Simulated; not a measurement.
# Bands by layer and vacuum level of the (001) face of hcp Os (6-atom slab)

Aim: the bands that angle-resolved photoemission would see on the (001) face of hcp Os (6-atom slab), and the vacuum level. Spin–orbit coupling is left out of the bands unless a step names it.

Main program and level: unnamed code; DFT, PBEsol, plane-wave PAW, default files, scalar-relativistic.

This is a report of a sequence of runs, with most program output left out.

## Step 1: Starting point

The structure is hexagonal, space group P6_3/mmc (No. 194). The conventional cell has a = 2.734 Å, b = 2.734 Å, c = 4.320 Å, α = 90.00°, β = 90.00°, γ = 120.00°. Nearest to Os lie 12 Os at 2.68 to 2.73 Å.

## Step 2: The crystal that the slab is cut from

The crystal itself, as given and without relaxation, is the reference for what the surface changes.

Input file input.yaml:

```yaml
crystal:
  lattice:
    - [2.7341, 0.0, 0.0]
    - [-1.36705, 2.3678000565, 0.0]
    - [0.0, 0.0, 4.3197]
  atoms:
    - { symbol: Os, position: [0.6666666667, 0.3333333333, 0.75] }
    - { symbol: Os, position: [0.3333333333, 0.6666666667, 0.25] }
kpoints:
  mp_grid: { grid: [12, 12, 6] }
scf:
  occupations: { method: fermi_dirac, width: 0.05 }
  n_extra_bands: 4
hamiltonian:
  xc: pbesol
  pseudopotentials: { kind: paw }
output:
  forces: true
  stress: true
```

Started as:

```sh
dft run input.yaml --threads 8 --pin off --max-ram 23552MiB --backend cpu --events-out ev --progress --plain --runs-dir out
```

Elapsed: 0.5 s, on 8 threads of Arm Neoverse V1, shared host; peak memory 0.33 GiB.

Numbers from this step:

- free energy: -22502.1212 eV
- energy at zero smearing: -22502.1161 eV
- smearing term TS: 0.01015 eV
- Fermi energy: 25.80 eV
- symmetry operations: 24
- pressure: -2.765 GPa

At -2.8 GPa the cell is away from the equilibrium volume of this level: left free, it would shrink.

## Step 3: Relaxing the atoms

System of this step: Os. The cell holds 6 atoms: 6 Os. Its edges and angles: a = 2.734 Å, b = 2.734 Å, c = 26.799 Å, α = 90.0°, β = 90.0°, γ = 120.0°. It derives from Os. How the cell was made: stoichiometric; both faces alike. Regions: L1, 1 atom (1 Os); L2, 1 atom (1 Os); L3, 1 atom (1 Os); mid, 1 atom (1 Os); rest, 2 atoms (2 Os). Vacuum lies along c.

Levels and vacuum steps follow bond lengths, so the atoms are relaxed first. 2 atoms are held to stand for the bulk.

Input file input.yaml:

```yaml
crystal:
  lattice:
    - [2.7341, 0.0, 0.0]
    - [-1.36705, 2.3678000565, 0.0]
    - [0.0, 0.0, 26.79925]
  atoms:
    - { symbol: Os, position: [0.666666667, 0.333333333, 0.701484183] }
    - { symbol: Os, position: [0.333333333, 0.666666667, 0.62089051] }
    - { symbol: Os, position: [0.666666667, 0.333333333, 0.540296837] }
    - { symbol: Os, position: [0.333333333, 0.666666667, 0.459703163] }
    - { symbol: Os, position: [0.666666667, 0.333333333, 0.37910949] }
    - { symbol: Os, position: [0.333333333, 0.666666667, 0.298515817] }
kpoints:
  mp_grid: { grid: [12, 12, 1] }
scf:
  occupations: { method: fermi_dirac, width: 0.05 }
  n_extra_bands: 8
hamiltonian:
  xc: pbesol
  pseudopotentials: { kind: paw }
output:
  forces: true
  write_potential: true
  volumetric_format: []
relax:
  f_tol: 0.03
  max_steps: 45
  constraints: [{ sites: [2, 3] }]
```

Elapsed: 7.6 s, on 8 threads; peak memory 0.75 GiB; 56 s of CPU time.

Relaxation path:

```
step  energy less that of the first step (eV)  largest force component (eV/Å)
   1                                   0.0000                          1.2395
   2                                   0.0685                          1.9189
   3                                  -0.1146                          0.2946
   4                                  -0.1172                          0.0870
   5                                  -0.1180                          0.0011
```

Relaxation step 2 was tried and not accepted.

The run keeps the 12 symmetry operations that it works with, so distortions that break them were not tested.

The atoms that moved most (Å):

```
atom     dx     dy      dz  length
 Os6  0.000  0.000   0.098   0.098
 Os1  0.000  0.000  -0.098   0.098
 Os5  0.000  0.000   0.009   0.009
 Os2  0.000  0.000  -0.009   0.009
```

The relaxed structure:

```xyz
6
Lattice="2.7341 0.0000 0.0000 -1.3671 2.3678 0.0000 0.0000 0.0000 26.7993" Properties=species:S:1:pos:R:3
Os    1.3671    0.7893   18.7011
Os    0.0000    1.5785   16.6299
Os    1.3671    0.7893   14.4796
Os    0.0000    1.5785   12.3197
Os    1.3671    0.7893   10.1693
Os    0.0000    1.5785    8.0981
```

This step gave:

```yaml
free_energy: -67503.6530 eV
energy_at_zero_smearing: -67503.6354 eV
smearing_term_ts: 0.03526 eV
fermi_energy: 9.737 eV
symmetry_operations: 12
work_function_upper_face: 5.476 eV
work_function_lower_face: 5.476 eV
```

The relaxation ends 20 meV an atom lower, with a largest force component of 0.0011 eV/Å on the free atoms.

## Step 4: Layer-resolved bands, DOS and potential

The main run: bands along the zone's path, each state's share in the top and middle regions, the DOS and the planar potential.

Input file input.yaml:

```yaml
crystal:
  lattice:
    - [2.7341, 0.0, 0.0]
    - [-1.36705, 2.3678000565, 0.0]
    - [0.0, 0.0, 26.79925]
  atoms:
    - { symbol: Os, position: [0.6666666667, 0.3333333333, 0.6978230749] }
    - { symbol: Os, position: [0.3333333333, 0.6666666667, 0.620537726] }
    - { symbol: Os, position: [0.6666666667, 0.3333333333, 0.540296837] }
    - { symbol: Os, position: [0.3333333333, 0.6666666667, 0.459703163] }
    - { symbol: Os, position: [0.6666666667, 0.3333333333, 0.379462274] }
    - { symbol: Os, position: [0.3333333333, 0.6666666667, 0.3021769251] }
kpoints:
  mp_grid: { grid: [18, 18, 1] }
scf:
  occupations: { method: fermi_dirac, width: 0.05 }
  n_extra_bands: 8
hamiltonian:
  xc: pbesol
  pseudopotentials: { kind: paw }
output:
  forces: true
  write_potential: true
  volumetric_format: []
  dos:
    projected: true
    de: 0.05
    e_range: [-30, 12]
    method: { smearing: { sigma: 0.15, scheme: gaussian } }
  eigenstates:
    kpoints:
      - [0.33333333, 0.33333333, 0.0]
      - [0.31666667, 0.31666667, 0.0]
      - [0.3, 0.3, 0.0]
      - [0.28333333, 0.28333333, 0.0]
      - [0.26666667, 0.26666667, 0.0]
      - [0.25, 0.25, 0.0]
      # [... 40 more points ...]
      - [0.36666667, 0.26666667, 0.0]
      - [0.35, 0.3, 0.0]
    e_range: [-8.0, 4.0]
    unfold:
      supercell_matrix: [[1, 0, 0], [0, 1, 0], [0, 0, 1]]
      layers:
        axis: 3
        edges: [0.152919, 0.419582, 0.419682, 0.580317, 0.580417, 0.84708]
```

The job ended after 6.8 s (8 threads; peak memory 0.88 GiB; 51 s of CPU time).

Numbers from this step:

| Property | Result |
| --- | --- |
| free energy | -67503.6622 eV |
| energy at zero smearing | -67503.6456 eV |
| smearing term TS | 0.03325 eV |
| Fermi energy | 9.752 eV |
| zero of energy | Fermi level |
| share of occupied states in no projected shell | 0.0227 of the occupied states in the window |
| DOS at the Fermi level | 4.047 states/eV/cell |
| work function, upper face | 5.442 eV |
| work function, lower face | 5.442 eV |

A(k,E), total over k along the path and E. Zero: Fermi level.

Values in eV⁻¹, 12 rows by 16 columns, each cell a mean:
```
3.0 2.1 1.7 3.0 2.0 2.0 2.0 2.0 1.9 1.9 4.5 2.9 2.2 1.9 2.7 2.9
1.3 2.2 2.5 2.7 2.6 2.1 3.0 2.5 2.3 3.4 3.6 1.9 2.0 2.0 1.0 1.3
1.2 1.0 1.9 3.2 3.3 3.5 3.2 3.5 3.2 3.9 2.2 2.2 1.7 2.2 1.7 1.3
2.5 1.7 1.3 2.7 4.2 3.7 3.0 3.3 4.1 3.0 2.5 2.6 2.5 2.6 3.4 2.5
2.7 4.1 3.5 3.5 5.1 5.4 5.0 5.3 5.9 5.4 4.0 3.3 2.8 2.8 2.5 2.7
3.8 3.5 4.0 3.5 5.0 7.4 7.9 7.6 6.2 4.4 4.9 3.1 2.4 2.2 2.9 3.6
3.9 3.8 3.8 4.4 3.7 5.3 6.9 6.3 4.0 3.2 1.7 1.5 1.7 2.3 2.6 3.9
2.1 2.7 3.4 3.0 3.8 2.3 0.9 1.3 3.7 3.6 2.4 1.6 1.5 2.0 3.3 2.2
5.1 4.4 3.6 4.0 2.0 0.5 0.3 0.4 0.9 2.5 3.0 2.8 2.6 2.8 3.4 4.9
4.8 3.6 3.3 3.3 1.2 0.3 0.2 0.2 0.5 1.5 1.9 2.2 2.4 2.3 3.3 4.7
2.0 3.4 3.3 1.6 2.3 0.8 0.3 0.4 1.8 2.6 2.9 2.7 2.3 3.1 3.6 2.1
0.4 0.5 1.2 1.4 1.3 2.4 1.7 2.3 1.8 1.3 2.1 3.4 3.8 3.3 1.2 0.4
```
Columns: k along the path (Å⁻¹) from 0 to 3.62; rows upwards: E (eV) from -7.7 to 1.19.

A(k,E), top over k along the path and E. Zero: Fermi level.

Ten even steps from '_' (0.07 eV⁻¹) to '@' (3.00 eV⁻¹), each cell a mean:
```
====::....::--::::......__......::....==++==::--::----====++
::--==::....--::::::::------::::..::==++==..::::::..::::::::
..::::==--..::--::....::----::::::--==++::..::::::..__......
______..--------------======--------==--..--::..::--..______
..______..::--==----========++======--..::::......::::......
..........::--==++==--::::::--------::::::....::::::--......
::::....__..::--++++==--::----====--::::::::::::::::--==::::
..::::::::----========------==++++==--==----------::::--::..
--==++++++----==****************%%%%**==----::::------::==--
##******==----==**%%##%%@@%%######******++--::....----==++##
--::::--==------++**%%%%%%%%%%##==--==++==------::..::::::--
====--::--====++====**@@@@@@**==------::........::::..::====
..::::--======--::==++--::--++==--::..________....::::::::..
......::----::::====::______..--==--::..........::::==--....
--====--::----==--..__________..--------::..........::------
****====--====--..______________..::--::::::::::::::::--++**
============--..____________________..::::------------==++==
++==--::--------__________________........::::::::::::--==++
::--==++==::..::::______________..--==--::........::--==--::
......::--::....::::__________..--::..::----------====--....
________..::....__--::______::--......::::------==--::..____
__________....__..__----------..__..__..::--------::________
```
Columns: k along the path (Å⁻¹) from 0 to 3.62; rows upwards: E (eV) from -7.7 to 1.19.

A(k,E), middle over k along the path and E. Zero: Fermi level.

Values in eV⁻¹, 12 rows by 16 columns, each cell a mean:
```
0.56 0.52 0.51 0.94 0.66 0.70 0.67 0.70 0.66 0.55 1.34 0.79 0.51 0.39 0.45 0.51
0.28 0.50 0.53 0.85 0.72 0.55 0.69 0.61 0.59 0.94 1.21 0.52 0.54 0.50 0.24 0.27
0.40 0.32 0.61 0.85 0.95 0.79 0.72 0.76 0.78 1.34 0.69 0.61 0.59 0.63 0.55 0.42
1.09 0.61 0.40 0.77 1.21 1.13 1.17 1.16 1.31 1.03 0.69 0.95 0.94 1.00 1.12 1.10
0.44 1.05 0.97 1.13 1.59 1.78 1.58 1.69 1.73 1.32 1.26 1.19 1.01 0.91 0.61 0.42
0.70 0.86 1.30 1.14 1.69 2.47 2.43 2.47 2.16 1.46 1.49 0.77 0.57 0.63 0.82 0.70
1.78 1.62 1.37 1.45 1.37 1.97 2.72 2.44 1.47 1.24 0.64 0.59 0.65 0.80 1.07 1.75
0.81 0.90 1.10 0.94 1.36 0.92 0.33 0.52 1.39 1.30 0.88 0.53 0.43 0.64 1.09 0.83
1.45 1.35 1.19 1.44 0.79 0.17 0.11 0.13 0.35 0.96 1.08 1.16 1.12 1.14 1.18 1.40
1.87 1.20 1.09 1.08 0.30 0.09 0.07 0.08 0.13 0.36 0.58 0.65 0.70 0.66 1.10 1.84
0.85 1.47 1.28 0.57 0.71 0.15 0.07 0.09 0.42 0.86 0.91 0.71 0.57 0.90 1.30 0.90
0.14 0.19 0.55 0.48 0.51 0.71 0.30 0.52 0.70 0.47 0.74 1.34 1.45 1.35 0.54 0.15
```
Columns: k along the path (Å⁻¹) from 0 to 3.62; rows upwards: E (eV) from -7.7 to 1.19.

Peaks of A(k,E) at the labelled points: for each region the eleven nearest the zero at most, each over 6 % of that point's highest, and the highest may be left out; weight and spread sum the levels within three half widths or 0.3 eV, so near peaks share levels. Peaks of the spectral function, the first 40 of 69 rows:

```
point  weight on  E (eV)  A (1/eV)  weight near the peak  rms spread of levels (eV)
    K      total    -6.5       2.5                     2                      0.239
    K      total   -5.84     6.242                     6                      0.248
    K      total      -5     6.063                     5                      0.179
    K      total   -3.36     5.113                     4                      0.132
    K      total   -2.58     6.793                     4                      0.032
    K      total   -1.46     3.726                     3                      0.275
    K      total    -0.9      2.22                     3                      0.275
    K      total     0.4     2.258                     1                          0
    K      total    1.02     4.239                     5                      0.276
    K        top   -5.86     1.786                 1.799                      0.268
    K        top   -5.02     2.426                 1.844                      0.151
    K        top   -3.34     1.403                  0.98                      0.131
    K        top   -2.58     3.178                 1.945                      0.031
    K        top   -1.48     0.966                 0.824                       0.29
    K        top    -0.9     0.745                 0.824                       0.29
    K        top     0.4     0.919                 0.417                          0
    K        top       1     1.859                 1.457                      0.268
    K     middle    -6.5     1.113                 0.671                      0.208
    K     middle   -5.84     2.674                 2.399                      0.216
    K     middle   -4.78     1.727                  1.31                      0.217
    K     middle   -3.54     2.463                  2.04                      0.131
    K     middle   -1.46     1.795                 1.353                      0.241
    K     middle   -0.92     0.729                 1.353                      0.241
    K     middle     0.4      0.42                 0.166                          0
    Γ      total   -3.36     12.56                    11                      0.244
    Γ      total   -2.84     8.406                    14                      0.403
    Γ      total   -2.44     8.029                     9                      0.311
    Γ      total   -1.22     4.024                     2                          0
    Γ      total   -0.44     4.394                     3                      0.125
    Γ      total     0.5     4.525                     3                      0.085
    Γ        top   -3.36     3.648                 3.375                      0.258
    Γ        top    -2.8     3.042                 4.539                      0.385
    Γ        top   -2.46     2.921                 3.265                      0.298
    Γ        top   -1.22     1.143                 0.525                          0
    Γ        top   -0.42     1.775                  1.28                      0.128
    Γ        top    0.48      1.57                 1.044                      0.088
    Γ     middle   -3.36     5.262                 4.247                      0.218
    Γ     middle   -2.92      2.51                 5.438                      0.418
    Γ     middle   -2.38     2.302                 2.469                      0.341
    Γ     middle   -1.22     1.737                 0.949                          0
```

The DOS has structure finer than the step of the table below, so its rows give means over 0.5 eV, whole bins alone (the curve runs from -12.6 to 0.975 eV). Peaks (eV: height): total -6.42: 7.16, -4.42: 7.24, -3.52: 8.41, -2.62: 11.0; Os 5d -6.42: 6.02, -5.12: 6.48, -3.52: 7.78, -2.62: 10.3; Os 6s -8.72: 0.883, -8.03: 1.11, -7.62: 1.59, -2.12: 0.667; Os 6p* -2.23: 0.373, -1.32: 0.313, -0.23: 0.295, 0.47: 0.289.

* holds the states left over by the projection beside any projected weight of its own. Table of DOS by E, zero at the Fermi level; means over each step; values in states/eV/cell:

```
E (eV)   total    Os 5d   Os 6s   Os 6p*
 -11.5       0        0  2.5e-6        0
 -11.0  0.0357   6.2e-5  0.0354   2.5e-4
 -10.5   0.181   7.9e-4   0.178  0.00187
 -10.0   0.317  0.00545   0.306  0.00533
  -9.5   0.434   0.0153   0.409  0.00939
  -9.0   0.482   0.0358   0.434   0.0120
  -8.5   0.734   0.0934   0.621   0.0191
  -8.0    1.50    0.559   0.913   0.0306
  -7.5    3.87     2.47    1.35   0.0503
  -7.0    4.91     3.70    1.15   0.0633
  -6.5    6.64     5.57   0.983   0.0896
  -6.0    4.74     4.08   0.574   0.0839
  -5.5    5.02     4.58   0.328    0.111
  -5.0    6.43     5.96   0.319    0.150
  -4.5    6.38     5.72   0.478    0.183
  -4.0    4.16     3.85   0.223   0.0876
  -3.5    7.63     7.07   0.397    0.166
  -3.0    7.23     6.76   0.307    0.160
  -2.5    10.2     9.37   0.496    0.312
  -2.0    8.19     7.34   0.527    0.325
  -1.5    5.54     4.81   0.426    0.300
  -1.0    4.55     4.04   0.253    0.250
  -0.5    4.70     4.12   0.312    0.263
   0.0    4.29     3.76   0.282    0.244
   0.5    5.15     4.72   0.206    0.217
```

This run's widths, added to any smearing of the DOS itself: Gaussian 0.45 eV, Lorentzian 0.1 eV plus 0.08 an eV of depth. The intensity by binding energy, zero at the Fermi level; values in % of the maximum within 13 eV:

```
binding energy (eV)  21.2 eV  40.8 eV  1486.7 eV  5414.7 eV  9251.7 eV
               -1.0     1.95     1.89       1.97       1.98       2.01
               -0.5     3.82     3.75       3.85       3.88       3.92
                0.0     25.9     25.7       26.1       26.2       26.5
                0.5     49.8     49.3       50.0       50.2       50.5
                1.0     52.1     51.4       52.3       52.5       52.8
                1.5     61.9     60.7       62.3       62.7       63.2
                2.0     85.3     84.5       85.7       86.0       86.3
                2.5     99.8     99.7       99.8       99.8       99.7
                3.0     83.4     81.0       83.8       83.8       83.7
                3.5     73.9     69.8       74.9       75.1       75.1
                4.0     57.9     54.7       58.7       58.9       59.1
                4.5     61.4     58.2       62.3       62.7       63.0
                5.0     62.2     58.6       63.1       63.5       63.8
                5.5     54.3     51.1       55.3       55.8       56.3
                6.0     50.2     47.1       51.5       52.5       53.7
                6.5     50.1     46.5       51.9       53.4       55.4
                7.0     39.4     35.9       41.4       43.4       45.9
                7.5     25.9     23.4       27.9       30.1       32.9
                8.0     13.4     12.0       14.9       16.8       19.2
                8.5     6.41     5.79       7.51       8.94       10.9
                9.0     3.69     3.35       4.52       5.63       7.15
                9.5     2.43     2.21       3.07       3.95       5.15
               10.0     1.73     1.58       2.21       2.87       3.77
               10.5     1.31     1.20       1.62       2.06       2.65
               11.0     1.03    0.948       1.21       1.46       1.79
               11.5        -    0.776      0.940       1.07       1.25
               12.0        -    0.650      0.766      0.849      0.960
               12.5        -    0.555      0.644      0.702      0.781
```

Maxima picked by a test of local sharpness, so broad peaks and shoulders can be missing; peaks within 0.45 eV of a curve's cut are left out. Valence peaks, by row:

```
photon energy (eV)  binding energy (eV)  height (% of the maximum within 13 eV)  main shell  its share (%)
              21.2                 6.35                                   50.99       Os 5d          99.67
              21.2                 4.75                                   63.25       Os 5d          99.74
              21.2                  2.5                                     100       Os 5d          99.73
              40.8                  6.3                                   47.56       Os 5d          99.86
              40.8                 4.75                                   59.82       Os 5d           99.9
              40.8                 2.45                                     100       Os 5d           99.9
              1487                 6.35                                   52.65       Os 5d           97.2
              1487                  4.8                                   64.18       Os 5d          98.73
              1487                  2.5                                     100       Os 5d          98.97
              5415                 6.35                                   54.07       Os 5d           93.7
              5415                 4.75                                   64.56       Os 5d          97.07
              5415                 2.45                                     100       Os 5d          97.59
              9252                  6.4                                   55.85       Os 5d           88.9
              9252                 4.75                                   64.87       Os 5d          94.87
              9252                 2.45                                     100       Os 5d          95.79
```

The planar mean, electrostatic potential oscillates, so the rows of the table below give means over windows of 2.16 Å about each position, cut where the curve ends. Its maxima inside the range that stand out by 2 % of the span (Å: eV): 9.1: -4.03, 11.3: -3.30, 13.4: -2.93, 15.5: -3.30, 17.7: -4.03. Its minima: 8.0: -21.7, 10.1: -22.3, 12.4: -22.1, 14.4: -22.1, 16.7: -22.3, 18.8: -21.7.

From the Fermi level. Planar mean, electrostatic potential against z; means over each step:

```
z (Å)  planar mean, electrostatic potential (eV)
 1.08                                       5.44
 3.24                                       5.44
 5.40                                       5.22
 7.56                                      -9.99
 9.72                                      -13.6
11.88                                      -13.1
14.04                                      -13.0
16.20                                      -13.2
18.36                                      -13.1
20.52                                       3.22
22.68                                       5.43
24.84                                       5.44
```

[end of part 1 of 2]

[Logs are printed without paths, hosts, clocks, repeated set-up lines and the standing remarks that a program may print on its own settings, such as how far it seeks lower states.]

[Hosts, paths, dates, database ids (printed as entryN), source tags and the programs' standing remarks are cut or masked in the printed files.]

[Maps of the electrostatic potential energy from the program leave out the sawtooth potential of an applied field or a dipole correction, so their vacuum need not be flat; work functions include it.]
